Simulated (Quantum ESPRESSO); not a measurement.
# Magnetic state of Ba3Cr2O8 from several starts, part 2 of 2

A self-consistent run ends on one state, which hangs on the start. Several orders of Ba3Cr2O8 are started in Quantum ESPRESSO and their energies compared.

Quantum ESPRESSO 7.5; PBE with U = 3.5 eV on Cr d (ortho-atomic projectors); plane waves with GBRV 1.5 PBE potentials, no spin-orbit coupling.

So far, absolute magnetization (μB): step 2 (run 1, typed as ferro ++) 3.06.

### Step 3. Start 2: antiferro +−

pw.in

```
&CONTROL
  calculation = 'scf'
  prefix = 'pwscf'
  outdir = './tmp'
  pseudo_dir = './pseudo'
  disk_io = 'nowf'
  tprnfor = .true.
  tstress = .true.
/
&SYSTEM
  ibrav = 0
  celldm(1) = 8
  nat = 13
  ntyp = 4
  ecutwfc = 40
  ecutrho = 280
  nbnd = 69
  occupations = 'smearing'
  smearing = 'fd'
  degauss = 0.00367493
  nspin = 2
  starting_magnetization(1) = 0
  starting_magnetization(2) = 0.2143
  starting_magnetization(3) = -0.2143
  starting_magnetization(4) = 0
/
&ELECTRONS
  conv_thr = 2.6d-08
  electron_maxstep = 150
  mixing_beta = 0.3
/
ATOMIC_SPECIES
Ba    137.3270 ba_pbe_v1.uspp.F.UPF
Cr1    51.9961 cr_pbe_v1.5.uspp.F.UPF
Cr2    51.9961 cr_pbe_v1.5.uspp.F.UPF
O      15.9990 o_pbe_v1.2.uspp.F.UPF
CELL_PARAMETERS alat
   0.6785297866234    0.3917493549491    1.6840845529643
  -0.6785297866234    0.3917493549491    1.6840845529643
   0.0000000000000   -0.7834987099218    1.6840845529643
ATOMIC_POSITIONS crystal
Ba      0.0000000000    0.0000000000    0.0000000000
Ba      0.2059240000    0.2059240000    0.2059240000
Ba      0.7940760000    0.7940760000    0.7940760000
Cr1     0.4070420000    0.4070420000    0.4070420000
Cr2     0.5929580000    0.5929580000    0.5929580000
O       0.7270300000    0.2420700000    0.7270300000
O       0.7270300000    0.7270300000    0.2420700000
O       0.2420700000    0.7270300000    0.7270300000
O       0.2729700000    0.7579300000    0.2729700000
O       0.7579300000    0.2729700000    0.2729700000
O       0.2729700000    0.2729700000    0.7579300000
O       0.3287200000    0.3287200000    0.3287200000
O       0.6712800000    0.6712800000    0.6712800000
K_POINTS automatic
6 6 6 0 0 0
HUBBARD {ortho-atomic}
U Cr1-3d 3.5000
U Cr2-3d 3.5000
```

The run is started by

```
$ OMP_NUM_THREADS=1 mpirun -n 4 pw.x -nk 4 -in pw.in > pw.out
```

The log of the run:

```text
[banner, memory and clock lines left out]
Program PWSCF v.7.5 starts

     Message from routine setup:
     using ibrav=0 with symmetry is DISCOURAGED, use correct ibrav instead

     bravais-lattice index     =            0
     lattice parameter (alat)  =       8.0000  a.u.
     unit-cell volume          =    1375.1888 (a.u.)^3
     number of atoms/cell      =           13
     number of atomic types    =            4
     number of electrons       =       106.00
     number of Kohn-Sham states=           69
     kinetic-energy cutoff     =      40.0000  Ry
     charge density cutoff     =     280.0000  Ry
     scf convergence threshold =      2.6E-08
     mixing beta               =       0.3000
     number of iterations used =            8  plain     mixing
     Exchange-correlation= SLA  PW   PBE  PBE
                           (   1   4   3   4   0   0   0)
     Hubbard projectors: ortho-atomic
     Hubbard parameters of DFT+U (Dudarev formulation) in eV:
     U(Cr1-3d) =  3.5000
     U(Cr2-3d) =  3.5000

     Internal variables: lda_plus_u =T, lda_plus_u_kind = 0

     Internal variables: orbital_resolved =F, hub_pot_fix =F, apply_U = F

     celldm(1)=   8.000000  celldm(2)=   0.000000  celldm(3)=   0.000000
     celldm(4)=   0.000000  celldm(5)=   0.000000  celldm(6)=   0.000000

     crystal axes: (cart. coord. in units of alat)
               a(1) = (   0.678530   0.391749   1.684085 )
               a(2) = (  -0.678530   0.391749   1.684085 )
               a(3) = (   0.000000  -0.783499   1.684085 )

     reciprocal axes: (cart. coord. in units 2 pi/alat)
               b(1) = (  0.736887  0.425442  0.197931 )
               b(2) = ( -0.736887  0.425442  0.197931 )
               b(3) = (  0.000000 -0.850884  0.197931 )

     PseudoPot. # 1 for Ba read from file:
     ba_pbe_v1.uspp.F.UPF
     Pseudo is Ultrasoft + core correction, Zval = 10.0

     PseudoPot. # 2 for Cr read from file:
     cr_pbe_v1.5.uspp.F.UPF
     Pseudo is Ultrasoft + core correction, Zval = 14.0

     PseudoPot. # 3 for Cr read from file:
     cr_pbe_v1.5.uspp.F.UPF
     Pseudo is Ultrasoft + core correction, Zval = 14.0

     PseudoPot. # 4 for O  read from file:
     o_pbe_v1.2.uspp.F.UPF
     Pseudo is Ultrasoft + core correction, Zval =  6.0

     atomic species   valence    mass     pseudopotential
     Ba               10.00   137.32700     Ba( 1.00)
     Cr1              14.00    51.99610     Cr( 1.00)
     Cr2              14.00    51.99610     Cr( 1.00)
     O                 6.00    15.99900     O ( 1.00)

     Starting magnetic structure
     atomic species   magnetization
     Ba              0.000
     Cr1             0.214
     Cr2            -0.214
     O               0.000

      6 Sym. Ops. (no inversion) found

   Cartesian axes

     site n.     atom                  positions (alat units)
         1        Ba     tau(   1) = (   0.0000000   0.0000000   0.0000000  )
         2        Ba     tau(   2) = (   0.0000000  -0.0000000   1.0403803  )
         3        Ba     tau(   3) = (   0.0000000  -0.0000000   4.0118734  )
         4        Cr1    tau(   4) = (  -0.0000000  -0.0000000   2.0564794  )
         5        Cr2    tau(   5) = (   0.0000000  -0.0000000   2.9957742  )
         6        O      tau(   6) = (   0.3290598  -0.1899828   2.8564263  )
         7        O      tau(   7) = (   0.0000000   0.3799655   2.8564263  )
         8        O      tau(   8) = (  -0.3290598  -0.1899828   2.8564263  )
         9        O      tau(   9) = (  -0.3290598   0.1899828   2.1958273  )
        10        O      tau(  10) = (   0.3290598   0.1899828   2.1958273  )
        11        O      tau(  11) = (  -0.0000000  -0.3799655   2.1958273  )
        12        O      tau(  12) = (  -0.0000000  -0.0000000   1.6607768  )
        13        O      tau(  13) = (   0.0000000  -0.0000000   3.3914768  )

     number of k points=    32  Fermi-Dirac smearing, width (Ry)=  0.0037
                       cart. coord. in units 2pi/alat
        k(    1) = (   0.0000000   0.0000000   0.0000000), wk =   0.0046296
        k(    2) = (   0.0000000  -0.1418140   0.0329886), wk =   0.0277778
        k(    3) = (   0.0000000  -0.2836281   0.0659772), wk =   0.0277778
        k(    4) = (   0.0000000   0.4254421  -0.0989657), wk =   0.0138889
        k(    5) = (  -0.1228146  -0.0709070   0.0659772), wk =   0.0277778
        [... 27 further k-points ...]

     Dense  grid:   108629 G-vectors     FFT dimensions: (  80,  80,  80)

     Smooth grid:    46849 G-vectors     FFT dimensions: (  60,  60,  60)

     Check: negative core charge=   -0.000003
     Generating pointlists ...
     new r_m :   0.2559 (alat units)  2.0473 (a.u.) for type    1
     new r_m :   0.1632 (alat units)  1.3058 (a.u.) for type    2
     new r_m :   0.1632 (alat units)  1.3058 (a.u.) for type    3
     new r_m :   0.1632 (alat units)  1.3058 (a.u.) for type    4

     Initial potential from superposition of free atoms

     starting charge     103.9550, renormalised to     106.0000

     negative rho (up, down):  1.453E-01 1.453E-01

     STARTING HUBBARD OCCUPATIONS:

     =================== HUBBARD OCCUPATIONS ===================
     ------------------------ ATOM    4 ------------------------
     Tr[ns(  4)] (up, down, total) =   3.40000  0.00000  3.40000
     Atomic magnetic moment for atom   4 =   3.40000
     [... lines left out ...]
     ------------------------ ATOM    5 ------------------------
     Tr[ns(  5)] (up, down, total) =   0.00000  3.40000  3.40000
     Atomic magnetic moment for atom   5 =  -3.40000
     [... lines left out ...]
     Number of occupied Hubbard levels =    6.8000

     Atomic wfc used for Hubbard projectors are orthogonalized

     Starting wfcs are   91 randomized atomic wfcs

     Self-consistent Calculation

     iteration #  1     ecut=    40.00 Ry     beta= 0.30
     Davidson diagonalization with overlap
     ethr =  1.00E-02,  avg # of iterations =  2.0

     =================== HUBBARD OCCUPATIONS ===================
     ------------------------ ATOM    4 ------------------------
     Tr[ns(  4)] (up, down, total) =   2.26869  0.73265  3.00134
     Atomic magnetic moment for atom   4 =   1.53604
     [... lines left out ...]
     ------------------------ ATOM    5 ------------------------
     Tr[ns(  5)] (up, down, total) =   0.73262  2.26892  3.00154
     Atomic magnetic moment for atom   5 =  -1.53631
     [... lines left out ...]
     Number of occupied Hubbard levels =    6.0029

     negative rho (up, down):  1.419E-01 1.419E-01

     total energy              =    -819.82846496 Ry
     estimated scf accuracy    <       4.01022204 Ry

     total magnetization       =    -0.00 Bohr mag/cell
     absolute magnetization    =     3.99 Bohr mag/cell

     iteration #  2     ecut=    40.00 Ry     beta= 0.30
     Davidson diagonalization with overlap
     ethr =  3.78E-03,  avg # of iterations =  2.2

     negative rho (up, down):  1.400E-01 1.400E-01

     total energy              =    -820.24676450 Ry
     estimated scf accuracy    <       4.41676954 Ry

     total magnetization       =     0.00 Bohr mag/cell
     absolute magnetization    =     4.36 Bohr mag/cell

     [... further iterations left out ...]

     iteration # 17     ecut=    40.00 Ry     beta= 0.30
     Davidson diagonalization with overlap
     ethr =  4.74E-10,  avg # of iterations =  1.0

     negative rho (up, down):  1.333E-01 1.333E-01

     total energy              =    -820.88783253 Ry
     estimated scf accuracy    <       0.00000006 Ry

     total magnetization       =     0.00 Bohr mag/cell
     absolute magnetization    =     2.97 Bohr mag/cell

     iteration # 18     ecut=    40.00 Ry     beta= 0.30
     Davidson diagonalization with overlap
     ethr =  5.79E-11,  avg # of iterations =  2.4

     negative rho (up, down):  1.333E-01 1.333E-01

     Magnetic moment per site  (integrated on atomic sphere of radius R)
     atom   1 (R=0.256)  charge=  6.2632  magn= -0.0000
     atom   2 (R=0.256)  charge=  6.2728  magn=  0.0003
     atom   3 (R=0.256)  charge=  6.2728  magn= -0.0003
     atom   4 (R=0.163)  charge=  9.8517  magn=  0.9379
     atom   5 (R=0.163)  charge=  9.8517  magn= -0.9379
     atom   6 (R=0.163)  charge=  4.6117  magn=  0.0480
     atom   7 (R=0.163)  charge=  4.6117  magn=  0.0480
     atom   8 (R=0.163)  charge=  4.6117  magn=  0.0480
     atom   9 (R=0.163)  charge=  4.6117  magn= -0.0480
     atom  10 (R=0.163)  charge=  4.6117  magn= -0.0480
     atom  11 (R=0.163)  charge=  4.6117  magn= -0.0480
     atom  12 (R=0.163)  charge=  4.6081  magn= -0.0561
     atom  13 (R=0.163)  charge=  4.6081  magn=  0.0561

     End of self-consistent calculation

     =================== HUBBARD OCCUPATIONS ===================
     ------------------------ ATOM    4 ------------------------
     Tr[ns(  4)] (up, down, total) =   2.69764  1.46517  4.16281
     Atomic magnetic moment for atom   4 =   1.23247
     [... lines left out ...]
     ------------------------ ATOM    5 ------------------------
     Tr[ns(  5)] (up, down, total) =   1.46516  2.69763  4.16280
     Atomic magnetic moment for atom   5 =  -1.23247
     [... lines left out ...]
     Number of occupied Hubbard levels =    8.3256

     [... lines left out ...]
     the Fermi energy is     9.2308 ev

!    total energy              =    -820.88783258 Ry
     estimated scf accuracy    <       0.00000001 Ry
     smearing contrib. (-TS)   =      -0.00607573 Ry
     internal energy E=F+TS    =    -820.88175685 Ry

     The total energy is F=E-TS. E is the sum of the following terms:
     one-electron contribution =    -385.05910529 Ry
     hartree contribution      =     246.32867676 Ry
     xc contribution           =    -186.58989314 Ry
     ewald contribution        =    -496.10873537 Ry
     Hubbard energy            =       0.54730019 Ry

     total magnetization       =     0.00 Bohr mag/cell
     absolute magnetization    =     2.97 Bohr mag/cell

     convergence has been achieved in  18 iterations

     negative rho (up, down):  1.333E-01 1.333E-01

     Forces acting on atoms (cartesian axes, Ry/au):

     atom    1 type  1   force =     0.00000000    0.00000000    0.00000244
     atom    2 type  1   force =    -0.00000000    0.00000000   -0.00024711
     atom    3 type  1   force =     0.00000000   -0.00000000    0.00024441
     atom    4 type  2   force =    -0.00000000   -0.00000000    0.01722372
     atom    5 type  3   force =     0.00000000   -0.00000000   -0.01722524
     atom    6 type  4   force =     0.01064190   -0.00614410   -0.00398933
     atom    7 type  4   force =    -0.00000000    0.01228821   -0.00398933
     atom    8 type  4   force =    -0.01064190   -0.00614410   -0.00398933
     atom    9 type  4   force =    -0.01064379    0.00614520    0.00399053
     atom   10 type  4   force =     0.01064379    0.00614520    0.00399053
     atom   11 type  4   force =     0.00000000   -0.01229039    0.00399053
     atom   12 type  4   force =     0.00000000   -0.00000000   -0.03129902
     atom   13 type  4   force =    -0.00000000   -0.00000000    0.03129722

     Total force =     0.059618     Total SCF correction =     0.000245

     Computing stress (Cartesian axis) and pressure

     negative rho (up, down):  1.333E-01 1.333E-01
          total   stress  (Ry/bohr**3)                   (kbar)     P=       39.91
   0.00024102   0.00000000   0.00000000           35.45        0.00        0.00
  -0.00000000   0.00024102   0.00000000           -0.00       35.45        0.00
   0.00000000   0.00000000   0.00033180            0.00        0.00       48.81
```

Wall time 8.1 min (4 MPI ranks of Arm Neoverse V2, shared host); peak memory 1.8 GiB.

Spin moment in the atom's sphere by atom:

```csv
atom,spin moment in the atom's sphere (μB)
Ba1,0.000
Ba2,0.000
Ba3,0.000
Cr4,0.938
Cr5,-0.938
O6,0.048
O7,0.048
O8,0.048
O9,-0.048
O10,-0.048
O11,-0.048
O12,-0.056
O13,0.056
```

Numbers from this step:

* smearing term TS: 0.08266 eV
* pressure: 3.991 GPa
* magnetization: 0 μB
* absolute magnetization: 2.971 μB
* final state: antiferromagnetic

Spin density in the ac plane of the conventional cell at fractional y = 0.010, with atoms of Ba and Cr and O within 0.2 Å of it.

Ten even steps from '_' (-1.1 e/Å³) to '@' (0.9 e/Å³), each cell a mean:
```
++++++++++++++++++++++++++++++++
++++++++++++++++++++++++++++++++
++++++++++++++++++++++++++++++++
++++++++++++++++++++++++++++++++
++++++++++++++++++++++++++++++++
++++++++++++++++++++++++++++++++
++++++++++++++++++++++++++++++++
++++++++++++++++++++++++++++++++
++++++++++++++++++++++++++++++++
__::++++++++++++++++++++++++==__
====++++++++++++++++++++++++++==
++++++++++++++++++++++++++++++++
++++++++++++++++++++++++++++++++
##**++++++++++++++++++++++++**##
@@%%**++++++++++++++++++++++**@@
++++++++++++++++++++++++++++++++
++++++++++++++++++++++++++++++++
++++++++++++++++++++++++++++++++
++++++++++++++++++++++++++++++++
++++++++++++++++++++++++++++++++
++++++++++++++++++++++++++++++++
++++++++++++++++++++++++++++++++
++++++++++++++++++++++++++++++++
++++++++++++++++++++++++++++++++
```
Columns run along a (5.7 Å), rows up along c (21.4 Å), edges of the conventional cell, whose origin can differ from the input's. Atoms in or near the plane, at fractional coordinates: Ba at (0.00, 0.00), Ba at (0.00, 0.21), Ba at (0.00, 0.79), Cr at (0.00, 0.41), Cr at (0.00, 0.59), O at (0.49, 0.23), O at (0.51, 0.77), O at (0.00, 0.33), O at (0.00, 0.67).

Valence density in the ac plane of the conventional cell at fractional y = 0.010, with atoms of Ba and Cr and O within 0.2 Å of it. It is the smooth field of the valence electrons, not physical close to the nuclei.

Ten steps, logarithmic in the rise over the least value, from '0' (0 e/Å³) to '9' (10 e/Å³), each cell a mean:
```
4542000000001355
2212221000122212
0023332101233310
3321110000011123
1553112453211454
4542125887421355
3210012443200023
8741000000000257
7631000000000246
9952210000112369
7633321001233346
0001100000011000
0012210000112110
8744432001234458
9842210000012369
7631000000000247
7631000000000247
3310013554200123
3553125887411354
4542101332101354
2211110000111112
0012321101233210
3221110000011123
2553100000001454
```
Columns run along a (5.7 Å), rows up along c (21.4 Å), edges of the conventional cell, whose origin can differ from the input's. Atoms in or near the plane, at fractional coordinates: Ba at (0.00, 0.00), Ba at (0.00, 0.21), Ba at (0.00, 0.79), Cr at (0.00, 0.41), Cr at (0.00, 0.59), O at (0.49, 0.23), O at (0.51, 0.77), O at (0.00, 0.33), O at (0.00, 0.67).

### Step 4. The states side by side

An order is kept where moments of 0.15 μB or more survive with the typed signs; meshes match where a doubled cell samples the same k points as the first cell.

Orders:

```csv
start,final state,typed order kept,energy over the lowest (meV a seeded atom),largest site moment (μB),net moment (μB a cell of the first run),mesh matched,CPU time (s)
ferro ++,ferromagnetic,yes,0,0.9492,2,yes,1665
antiferro +-,antiferromagnetic,yes,24.53,0.9379,0,yes,1944
```

### Step 5. Occupations of the corrected shells in the lowest state

Occupations of the Hubbard shells:

```csv
block,type,shell,spin,electrons,occupation numbers
4,Cr,3d,up,2.705,0.405 0.407 0.407 0.743 0.743
4,Cr,3d,down,1.457,0.219 0.219 0.339 0.339 0.341
5,Cr,3d,up,2.705,0.405 0.407 0.407 0.743 0.743
5,Cr,3d,down,1.457,0.219 0.219 0.339 0.339 0.341
```

### Step 6. Summary of results

| Item | Value |
| --- | --- |
| lowest state found | ferromagnetic (from ferro ++) |
| largest site moment | 0.949 μB |
| next state with moments | antiferromagnetic, 24.5 meV a seeded atom higher |

What this shows: Only these 2 starts were compared; other wavevectors, canted and longer-period orders were not. The smearing term is large for its width, so states at the Fermi level are partly filled: at this level the cell is a metal or has a gap of a few widths at most. Degenerate orbitals of a corrected shell are partly filled. Whether a state of lower symmetry lies under this one was not tested; under a U it often does.

[Logs and program files are shortened in this print: banners, set-up blocks, solver, clock and traceback lines can be left out without a mark of their own.]

[Logs are printed without paths, hosts, clocks, repeated set-up lines and the standing remarks that a program may print on its own settings, such as how far it seeks lower states.]

[Hosts, paths, dates, database ids (printed as entryN), source tags and the programs' standing remarks are cut or masked in the printed files.]

[Where a cell is said to come from a database of computed structures, the database is the Materials Project.]
